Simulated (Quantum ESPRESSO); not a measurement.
# Monolayer ZrBr: surface electronic structure, part 5 of 10

Wanted: the bands by layer, the work function or ionisation potential, and valence spectra of monolayer ZrBr.

Quantum ESPRESSO 7.5; DFT, PBEsol, plane waves, ultrasoft GBRV pseudopotentials, scalar-relativistic (the session's first sound run).

So far, work function, upper face (eV): step 5 (planar potential and vacuum level) 3.56.

## 6. Projected DOS and spectra (continued)

Shapes are the site's partial DOS without matrix elements, which overweights lines from ligand s bands. The intensity by emission energy less the core level's binding energy, zero at the Fermi level; read off at these points; values in % of the unpolarised maximum:

```csv
emission energy less the core level's binding energy (eV),Br K-beta valence,"Br K-beta valence, E along x","Br K-beta valence, E along y","Br K-beta valence, E along z",Br L3-N1,Zr L-beta2
-29.0,0.806,0.778,0.779,0.863,1.29,0.695
-28.0,0.949,0.915,0.916,1.02,1.63,0.954
-27.0,0.996,0.966,0.967,1.06,1.87,0.978
-26.0,0.954,0.931,0.932,1.000,2.05,0.771
-25.0,0.922,0.905,0.905,0.958,2.41,0.619
-24.0,0.936,0.921,0.921,0.966,3.03,0.564
-23.0,0.989,0.975,0.975,1.02,4.01,0.572
-22.0,1.08,1.06,1.06,1.10,5.61,0.633
-21.0,1.19,1.18,1.18,1.22,8.42,0.755
-20.0,1.35,1.33,1.33,1.37,13.9,0.983
-19.0,1.54,1.53,1.53,1.57,26.3,1.44
-18.0,1.79,1.78,1.78,1.82,57.1,2.37
-17.0,2.10,2.09,2.09,2.14,99.1,3.51
-16.0,2.49,2.47,2.47,2.53,67.9,2.98
-15.0,3.01,2.98,2.98,3.06,30.8,2.03
-14.0,3.72,3.69,3.69,3.78,15.8,1.67
-13.0,4.73,4.70,4.70,4.79,9.34,1.65
-12.0,6.23,6.20,6.20,6.29,6.15,1.85
-11.0,8.58,8.56,8.56,8.61,4.38,2.27
-10.0,12.5,12.6,12.6,12.5,3.34,3.02
-9.0,19.8,20.0,20.0,19.4,2.76,4.42
-8.0,34.5,35.0,35.0,33.4,2.61,7.51
-7.0,61.9,61.4,61.5,62.8,3.40,15.0
-6.0,92.0,84.4,84.6,107,5.96,25.5
-5.5,99.4,90.5,90.7,117,6.93,29.6
-5.4,99.9,91.4,91.6,117,6.89,30.1
-5.0,98.0,93.4,93.6,107,5.83,31.0
-4.0,74.2,79.7,79.6,63.4,2.64,29.9
-3.0,45.0,48.2,47.9,38.9,1.52,38.7
-2.0,29.4,29.0,28.9,30.1,1.25,84.3
-1.0,19.8,19.2,19.1,21.1,0.965,90.9
0.0,12.5,12.3,12.2,13.0,0.737,40.1
1.0,8.24,8.15,8.13,8.43,0.595,16.0
```

Sums over each group's atoms; left-over states aren't shared out by site. Site centres, by row:

```csv
group,element,shell,occupied states,centre of occupied part (eV),centre up to the window's top (eV)
layer 1,Br,4s,1.691,-16.45,-15.95
layer 1,Br,4p,5.034,-5.283,-4.79
layer 2,Zr,5s,0.4417,-6.518,-5.871
layer 2,Zr,4p,5.841,-27.5,-27.5
layer 2,Zr,5p,1.102,-7.909,-6.97
layer 2,Zr,4d,2.852,-3.085,-0.5425
layer 3,Zr,5s,0.4417,-6.518,-5.871
layer 3,Zr,4p,5.841,-27.5,-27.5
layer 3,Zr,5p,1.102,-7.909,-6.97
layer 3,Zr,4d,2.852,-3.085,-0.5425
other layers,Br,4s,1.691,-16.45,-15.95
other layers,Br,4p,5.034,-5.283,-4.79
```

Recipe: projected DOS times atomic cross section and asymmetry factor (unpolarised light, 90° from the beam), occupied states only, Fermi edge at 77 K, a Lorentzian width of 0.05 eV growing by 0.08 eV per eV of binding energy, and a resolution of 0.1 eV. Each atom is damped by exp[−depth/(λ cos θ)], θ = 60° from the normal, λ from the universal curve. Curves are cut 10 eV under the photon energy, above any shell that the free atom's threshold puts out of reach, or at the lower edge of the window: 11.2 eV at 21.2 eV, 29.8 eV at 40.8 eV, 29.8 eV at 100 eV, 29.8 eV at 1486.7 eV and 29.8 eV at 5414.7 eV. Matrix elements of the solid and inelastic losses aren't modelled, nor non-dipole terms, which matter above 3 keV.

How the area divides among the shells (%):

```
shell  21.2 eV  40.8 eV  100 eV  1486.7 eV  5414.7 eV
Br 4s      0.0      2.0    29.0       11.2       19.9
Br 4p     60.1     18.9    27.6       22.0       17.7
Zr 4p      0.0     56.7    34.3       58.5       59.0
Zr 4d     39.5     22.0     7.5        7.2        1.9
```

Cross sections used, in Mb an electron:

| shell | 21.2 eV | 40.8 eV | 100 eV | 1486.7 eV | 5414.7 eV |
| --- | --- | --- | --- | --- | --- |
| Br 4s | - | 0.062 | 0.072 | 0.0013 | 9.5e-5 |
| Br 4p | 3.2 | 0.20 | 0.032 | 8.7e-4 | 3.2e-5 |
| Zr 4p | - | 1.0 | 0.067 | 0.0024 | 1.1e-4 |
| Zr 4d | 5.5 | 0.79 | 0.029 | 5.6e-4 | 6.9e-6 |

The DOS rests on a finite mesh, so a small value at the Fermi level is uncertain. At the Fermi level the DOS is 0.79 states/eV a cell, and on the broadened curves Zr 4d holds 94 % of the total there.

## 7. Bands by layer

The bands are solved at chosen points on the fixed potential, and their plane-wave coefficients give each state's share by layer.

The input, bands.in:

```
&control
  calculation = 'bands'
  prefix = 'pes'
  outdir = './tmp'
  pseudo_dir = './pp'
  verbosity = 'high'
/
&system
  ibrav = 0
  nat = 4
  ntyp = 2
  ecutwfc = 40.0
  ecutrho = 200.0
  occupations = 'smearing'
  nbnd = 27
  smearing = 'fd'
  degauss = 0.00367
/
&electrons
  conv_thr = 4e-09
  mixing_beta = 0.3
  electron_maxstep = 120
  mixing_mode = 'local-TF'
  diago_full_acc = .true.
/
ATOMIC_SPECIES
Br 79.9040 br_pbesol_v1.4.uspp.F.UPF
Zr 91.2240 zr_pbesol_v1.uspp.F.UPF
CELL_PARAMETERS angstrom
 3.531209040 -0.000000000 0.000000000
 1.753471280 3.065089440 0.000000000
 0.000000000 0.000000000 21.101230440
ATOMIC_POSITIONS crystal
Br 0.779914840 0.779914960 0.641562650
Zr 0.445925430 0.445925420 0.554501670
Zr 0.111639530 0.111639470 0.445498360
Br 0.777645140 0.777645090 0.358437320
K_POINTS crystal
46
 0.50000000 0.00000000 0.00000000 1
 0.45833333 0.00000000 0.00000000 1
 0.41666667 0.00000000 0.00000000 1
 0.37500000 0.00000000 0.00000000 1
 0.33333333 0.00000000 0.00000000 1
 0.29166667 0.00000000 0.00000000 1
 ! [... 38 more points ...]
 0.04545455 -0.04545455 0.00000000 1
 0.02272727 -0.02272727 0.00000000 1
```

Started as:

```console
> OMP_NUM_THREADS=1 mpirun -n 8 pw.x -nk 8 -in bands.in > bands.out
```

What it wrote:

```text
[banner, memory and clock lines left out]
Program PWSCF v.7.5 starts

          URL

     Atomic positions and unit cell read from directory:
     ./tmp/pes.save/

     G-vector sticks info

     bravais-lattice index     =            0
     lattice parameter (alat)  =       6.6730  a.u.
     unit-cell volume          =    1541.2424 (a.u.)^3
     number of atoms/cell      =            4
     number of atomic types    =            2
     number of electrons       =        38.00
     number of Kohn-Sham states=           27
     kinetic-energy cutoff     =      40.0000  Ry
     charge density cutoff     =     200.0000  Ry
     Exchange-correlation= SLA  PW   PSX  PSC
                           (   1   4  10   8   0   0   0)

     celldm(1)=   6.673018  celldm(2)=   0.000000  celldm(3)=   0.000000
     celldm(4)=   0.000000  celldm(5)=   0.000000  celldm(6)=   0.000000

     crystal axes: (cart. coord. in units of alat)
               a(1) = (   1.000000  -0.000000   0.000000 )
               a(2) = (   0.496564   0.868000   0.000000 )
               a(3) = (   0.000000   0.000000   5.975639 )

     reciprocal axes: (cart. coord. in units 2 pi/alat)
               b(1) = (  1.000000 -0.572078  0.000000 )
               b(2) = (  0.000000  1.152074 -0.000000 )
               b(3) = ( -0.000000  0.000000  0.167346 )

     PseudoPot. # 1 for Br read from file:
     ./pp/br_pbesol_v1.4.uspp.F.UPF
     Pseudo is Ultrasoft + core correction, Zval =  7.0
     Generated by new atomic code, or converted to UPF format
     Using radial grid of  879 points,  6 beta functions with:
                l(1) =   0
                l(2) =   0
                l(3) =   1
                l(4) =   1
                l(5) =   2
                l(6) =   2
     Q(r) pseudized with  8 coefficients,  rinner =    1.200   1.200   1.200
                                                       1.200   1.200

     PseudoPot. # 2 for Zr read from file:
     ./pp/zr_pbesol_v1.uspp.F.UPF
     Pseudo is Ultrasoft + core correction, Zval = 12.0
     Generated by new atomic code, or converted to UPF format
     Using radial grid of  887 points,  6 beta functions with:
                l(1) =   0
                l(2) =   0
                l(3) =   1
                l(4) =   1
                l(5) =   2
                l(6) =   2
     Q(r) pseudized with  6 coefficients,  rinner =    1.200   1.200   1.200
                                                       1.200   1.200

     atomic species   valence    mass     pseudopotential
     Br                7.00    79.90400     Br( 1.00)
     Zr               12.00    91.22400     Zr( 1.00)

     No symmetry found

                                    s                        frac. trans.

      isym =  1     identity

 cryst.   s( 1) = (     1          0          0      )
                  (     0          1          0      )
                  (     0          0          1      )

 cart.    s( 1) = (  1.0000000  0.0000000  0.0000000 )
                  (  0.0000000  1.0000000  0.0000000 )
                  (  0.0000000  0.0000000  1.0000000 )

   Cartesian axes

     site n.     atom                  positions (alat units)
         1        Br     tau(   1) = (   1.1671925   0.6769662   3.8337468  )
         2        Zr     tau(   2) = (   0.6673559   0.3870633   3.3135018  )
         3        Zr     tau(   3) = (   0.1670757   0.0969031   2.6621374  )
         4        Br     tau(   4) = (   1.1637957   0.6749959   2.1418920  )

   Crystallographic axes

     site n.     atom                  positions (cryst. coord.)
         1        Br     tau(   1) = (  0.7799148  0.7799150  0.6415627  )
         2        Zr     tau(   2) = (  0.4459254  0.4459254  0.5545017  )
         3        Zr     tau(   3) = (  0.1116395  0.1116395  0.4454984  )
         4        Br     tau(   4) = (  0.7776451  0.7776451  0.3584373  )

     number of k points=    46  Fermi-Dirac smearing, width (Ry)=  0.0037
                       cart. coord. in units 2pi/alat
        k(    1) = (   0.5000000  -0.2860392   0.0000000), wk =   0.0434783
        k(    2) = (   0.4583333  -0.2622026   0.0000000), wk =   0.0434783
        k(    3) = (   0.4166667  -0.2383660   0.0000000), wk =   0.0434783
        k(    4) = (   0.3750000  -0.2145294   0.0000000), wk =   0.0434783
        k(    5) = (   0.3333333  -0.1906928   0.0000000), wk =   0.0434783
        k(    6) = (   0.2916667  -0.1668562   0.0000000), wk =   0.0434783
        k(    7) = (   0.2500000  -0.1430196   0.0000000), wk =   0.0434783
        k(    8) = (   0.2083333  -0.1191830   0.0000000), wk =   0.0434783
        k(    9) = (   0.1666667  -0.0953464   0.0000000), wk =   0.0434783
        k(   10) = (   0.1250000  -0.0715098   0.0000000), wk =   0.0434783
        k(   11) = (   0.0833333  -0.0476732   0.0000000), wk =   0.0434783
        k(   12) = (   0.0416667  -0.0238366   0.0000000), wk =   0.0434783
        k(   13) = (   0.0000000   0.0000000   0.0000000), wk =   0.0434783
        k(   14) = (   0.0416667   0.0241665   0.0000000), wk =   0.0434783
        k(   15) = (   0.0833333   0.0483329   0.0000000), wk =   0.0434783
        k(   16) = (   0.1250000   0.0724994   0.0000000), wk =   0.0434783
[...]
cryst. coord.
[...]
k(   39) = (   0.1818182  -0.1818182   0.0000000), wk =   0.0434783
        k(   40) = (   0.1590909  -0.1590909   0.0000000), wk =   0.0434783
        k(   41) = (   0.1363636  -0.1363636   0.0000000), wk =   0.0434783
        k(   42) = (   0.1136364  -0.1136364   0.0000000), wk =   0.0434783
        k(   43) = (   0.0909091  -0.0909091   0.0000000), wk =   0.0434783
        k(   44) = (   0.0681818  -0.0681818   0.0000000), wk =   0.0434783
        k(   45) = (   0.0454546  -0.0454546   0.0000000), wk =   0.0434783
        k(   46) = (   0.0227273  -0.0227273   0.0000000), wk =   0.0434783

     Dense  grid:    73305 G-vectors     FFT dimensions: (  32,  32, 180)

     Smooth grid:    52843 G-vectors     FFT dimensions: (  27,  27, 162)

     Dynamical RAM for                 wfc:       2.71 MB

     Dynamical RAM for     wfc (w. buffer):       2.71 MB

     Dynamical RAM for           str. fact:       2.24 MB

     Dynamical RAM for           local pot:       0.00 MB

     Dynamical RAM for          nlocal pot:       7.23 MB

     Dynamical RAM for                qrad:       2.27 MB

     Dynamical RAM for          rho,v,vnew:       7.57 MB

     Dynamical RAM for           G-vectors:       4.60 MB

     Dynamical RAM for          h,s,v(r/c):       0.13 MB

     Dynamical RAM for          <psi|beta>:       0.03 MB

     Dynamical RAM for                 psi:       5.43 MB

     Dynamical RAM for                hpsi:       5.43 MB

     Dynamical RAM for                spsi:       5.43 MB

     Dynamical RAM for      wfcinit/wfcrot:       5.44 MB

     Dynamical RAM for           addusdens:      27.26 MB

     The potential is recalculated from file :
     ./tmp/pes.save/charge-density

     negative rho (up, down):  1.263E-01 0.000E+00
     Starting wfcs are   34 randomized atomic wfcs

     Band Structure Calculation
     Davidson diagonalization with overlap

     Computing kpt #:     1  of     6 on this pool

     Computing kpt #:     2  of     6 on this pool

     Computing kpt #:     3  of     6 on this pool

     Computing kpt #:     4  of     6 on this pool

     Computing kpt #:     5  of     6 on this pool

     Computing kpt #:     6  of     6 on this pool

     ethr =  1.05E-11,  avg # of iterations = 74.3

     End of band structure calculation

          k = 0.5000-0.2860 0.0000 (  6598 PWs)   bands (ev):

   -46.9247 -46.8895 -25.2922 -25.2893 -24.9873 -24.8987 -24.8558 -24.7799
   -14.2471 -14.2395  -4.3909  -4.3882  -2.8659  -2.8359  -1.9756  -1.8780
     0.3155   1.3163   1.3762   2.6156   3.3165   5.5230   5.6769   5.7053
     5.7098   6.1565   6.2778

          k = 0.4583-0.2622 0.0000 (  6610 PWs)   bands (ev):

   -46.9264 -46.8887 -25.2922 -25.2828 -24.9856 -24.9064 -24.8466 -24.7792
   -14.2588 -14.2499  -4.3681  -4.3299  -2.8835  -2.8386  -1.9641  -1.8674
     0.3300   1.2340   1.4297   2.6288   3.3076   5.3588   5.4111   5.7150
     5.8839   5.9938   6.2636

          k = 0.4167-0.2384 0.0000 (  6578 PWs)   bands (ev):

   -46.9309 -46.8870 -25.2897 -25.2668 -24.9806 -24.9184 -24.8292 -24.7771
   -14.2922 -14.2811  -4.2660  -4.1925  -2.9251  -2.8594  -1.9304  -1.8360
     0.3703   1.1152   1.4730   2.6679   3.2796   5.0152   5.1679   5.4368
     5.6636   6.2120   6.2329

          k = 0.3750-0.2145 0.0000 (  6581 PWs)   bands (ev):

   -46.9374 -46.8850 -25.2871 -25.2419 -24.9725 -24.9253 -24.8117 -24.7737
   -14.3434 -14.3310  -4.0869  -3.9840  -2.9842  -2.9070  -1.8768  -1.7849
     0.4261   1.0035   1.4931   2.7323   3.2296   4.6737   4.8760   5.0018
     5.5251   6.1954   6.3176

          k = 0.3333-0.1907 0.0000 (  6570 PWs)   bands (ev):

   -46.9450 -46.8833 -25.2876 -25.2091 -24.9619 -24.9226 -24.7968 -24.7695
   -14.4078 -14.3957  -3.8375  -3.7164  -3.0641  -2.9772  -1.8069  -1.7164
     0.4779   0.9227   1.5102   2.8205   3.1551   4.3452   4.5719   4.6338
     5.3371   6.1477   6.2759

          k = 0.2917-0.1669 0.0000 (  6559 PWs)   bands (ev):

   -46.9530 -46.8821 -25.2932 -25.1697 -24.9494 -24.9087 -24.7857 -24.7647
[...]
5.1326   6.0859   6.1031

          k = 0.2500-0.1430 0.0000 (  6574 PWs)   bands (ev):

[...]
4.9301   5.8491   6.0161

          k = 0.2083-0.1192 0.0000 (  6594 PWs)   bands (ev):

[...]
4.7371   5.5782   5.9393

          k = 0.1667-0.0953 0.0000 (  6607 PWs)   bands (ev):

[...]
4.5578   5.3509   5.8627

          k = 0.1250-0.0715 0.0000 (  6607 PWs)   bands (ev):

[...]
4.3993   5.2323   5.7919

          k = 0.0833-0.0477 0.0000 (  6611 PWs)   bands (ev):

[...]
4.2733   5.2546   5.5520

          k = 0.0417-0.0238 0.0000 (  6611 PWs)   bands (ev):

[...]
4.1945   5.2984   5.3958

          k = 0.0000 0.0000 0.0000 (  6597 PWs)   bands (ev):

[...]
4.1730   5.2061   5.4822

          k = 0.0417 0.0242 0.0000 (  6617 PWs)   bands (ev):

[...]
4.1566   5.2962   5.3993

          k = 0.0833 0.0483 0.0000 (  6615 PWs)   bands (ev):

[...]
4.2403   5.2531   5.5555

          k = 0.1250 0.0725 0.0000 (  6603 PWs)   bands (ev):

[...]
4.3694   5.2330   5.7895

          k = 0.1667 0.0967 0.0000 (  6589 PWs)   bands (ev):

[...]
k = 0.2083 0.1208 0.0000 (  6590 PWs)   bands (ev):

[...]
k = 0.2500 0.1450 0.0000 (  6570 PWs)   bands (ev):

[...]
k = 0.2917 0.1692 0.0000 (  6554 PWs)   bands (ev):

[...]
k = 0.3333 0.1933 0.0000 (  6568 PWs)   bands (ev):

[...]
k = 0.3750 0.2175 0.0000 (  6586 PWs)   bands (ev):

[...]
k = 0.4167 0.2417 0.0000 (  6576 PWs)   bands (ev):

[...]
k = 0.4583 0.2658 0.0000 (  6600 PWs)   bands (ev):

[...]
k = 0.5000 0.2900 0.0000 (  6614 PWs)   bands (ev):

[...]
k = 0.4773-0.8229 0.0000 (  6606 PWs)   bands (ev):

[...]
k = 0.4545-0.7837 0.0000 (  6584 PWs)   bands (ev):

[...]
k = 0.4318-0.7445 0.0000 (  6572 PWs)   bands (ev):

[...]
k = 0.4091-0.7053 0.0000 (  6576 PWs)   bands (ev):

[...]
k = 0.1818-0.3135 0.0000 (  6585 PWs)   bands (ev):

[...]
5.4699   5.6741   6.4534

          k = 0.1591-0.2743 0.0000 (  6597 PWs)   bands (ev):

[...]
5.1535   5.6251   6.2395

          k = 0.1364-0.2351 0.0000 (  6603 PWs)   bands (ev):

[...]
4.8784   5.6158   5.9745

          k = 0.1136-0.1959 0.0000 (  6601 PWs)   bands (ev):

[...]
4.6647   5.6204   5.6944

          k = 0.0909-0.1567 0.0000 (  6605 PWs)   bands (ev):

[...]
4.5070   5.4476   5.6181

          k = 0.0682-0.1176 0.0000 (  6601 PWs)   bands (ev):

[...]
-14.7727 -14.7499  -3.8075  -3.4734  -1.8750  -1.7939  -1.3833  -1.2932
     0.3851   0.8347   2.2238   2.6551   3.2994   3.3507   3.4491   4.0310
     4.3804   5.2997   5.5878

          k = 0.0455-0.0784 0.0000 (  6615 PWs)   bands (ev):

   -46.9856 -46.8816 -25.3574 -24.9382 -24.8863 -24.8138 -24.7629 -24.7451
   -14.8139 -14.7866  -3.9046  -3.5307  -1.5454  -1.5448  -1.3254  -1.2234
     0.3160   0.8175   2.4016   2.6355   3.2470   3.3217   3.3621   4.0670
     4.2718   5.2951   5.4744

          k = 0.0227-0.0392 0.0000 (  6615 PWs)   bands (ev):

   -46.9879 -46.8817 -25.3635 -24.9036 -24.8803 -24.8334 -24.7501 -24.7434
   -14.8395 -14.8092  -3.9657  -3.5674  -1.3788  -1.3120  -1.2815  -1.1836
     0.2498   0.8026   2.5359   2.6368   3.2327   3.2757   3.2924   4.1092
     4.1981   5.2919   5.3994

     XML data file, pseudopotentials, collected wavefunctions

                                        0.00s GPU  (     390 calls)
```

The job ended after 65 s (8 MPI ranks of Arm Neoverse N1, shared host).

A(k,E), total over k along the path and E. Zero: Fermi level.

Values in eV⁻¹, 12 rows by 16 columns, each cell a mean:
```
1.23 2.32 1.34 1.28 1.25 1.32 1.78 2.00 0.64 1.91 2.68 1.95 0.54 1.58 1.25 1.25
0.32 1.47 2.58 2.26 2.26 2.41 2.26 0.37 0.29 0.42 1.67 2.31 2.78 2.13 2.23 2.24
1.37 1.80 2.45 3.23 3.37 2.73 1.98 1.50 1.39 1.81 1.02 0.92 1.35 2.39 2.96 3.40
0.85 0.57 1.00 1.67 1.65 1.43 0.57 0.76 0.84 0.39 0.30 0.29 0.27 0.43 1.41 1.62
1.89 1.57 1.04 0.54 0.50 0.77 1.44 1.82 1.92 1.92 1.97 1.99 1.92 1.55 0.75 0.49
1.13 1.48 1.64 1.69 1.68 1.65 1.56 1.20 1.08 1.09 1.04 1.05 1.18 1.49 1.66 1.69
0.24 0.22 0.27 0.45 0.54 0.30 0.22 0.23 0.24 0.18 0.13 0.13 0.15 0.20 0.31 0.55
0.51 0.98 1.77 3.11 3.58 1.99 1.15 0.51 0.39 0.19 0.13 0.13 0.17 0.67 2.04 3.58
1.93 1.38 1.38 0.99 0.48 1.76 1.22 1.91 2.06 1.77 0.74 0.72 1.50 1.77 1.89 0.47
1.89 2.34 2.42 0.63 0.51 1.53 2.84 1.93 1.87 2.38 3.21 3.32 2.87 3.31 1.27 0.51
1.30 1.68 0.86 1.51 1.60 1.12 1.22 1.59 1.07 1.59 2.29 2.23 1.88 0.74 1.19 1.60
0.91 0.19 0.10 0.13 0.15 0.10 0.12 0.61 1.14 0.63 0.22 0.20 0.17 0.10 0.10 0.15
```
Columns: k along the path (Å⁻¹) from 0 to 3.83 (not evenly spaced); rows upwards: E (eV) from -7.7 to 2.76.

A(k,E), top over k along the path and E. Zero: Fermi level.

Ten even steps from '_' (0.03 eV⁻¹) to '@' (2.26 eV⁻¹), each cell a mean:
```
__::....__..::::::::......::..__..::....::..____....__..::::
____::........____......::..________....::..______......____
______::::::::::::::::::::________________..::..__....::::::
________::::::....::::..____________..::--::::--------::....
..........::::----::::............::::________........::----
........__............__..........____________________......
____________________________________________________________
____________________________________________________________
....________________________............__........__________
______....................______________________............
____________........__________________________________......
____________________________________________________________
______________....________________________________________..
________..--**@@%%++::..____________________________..==##@@
----==++++==**--==**==++++--::::..________________==++++**--
==--::....==..____::--..::--==++++==..________::++--::==..__
--::....==..________--::..::----==**%%++++++####--::==..____
--==++**++..________::##**==--------==**==****++**%%--..____
____--++--==--::----==--++..________..==@@++--==++--------::
::====..__..::::::..____..++--::::--++++--==++--..____..::::
==::______________________..--++==--..______________________
____________________________________________________________
```
Columns: k along the path (Å⁻¹) from 0 to 3.83 (not evenly spaced); rows upwards: E (eV) from -7.7 to 2.76.

(Part 5 of 10 ends here.)

[Logs are printed without paths, hosts, clocks, repeated set-up lines and the standing remarks that a program may print on its own settings, such as how far it seeks lower states.]

[Hosts, paths, dates, database ids (printed as entryN), source tags and the programs' standing remarks are cut or masked in the printed files.]

[Maps of the electrostatic potential energy from the unnamed code leave out the sawtooth potential of an applied field or a dipole correction, so their vacuum need not be flat; work functions include it.]
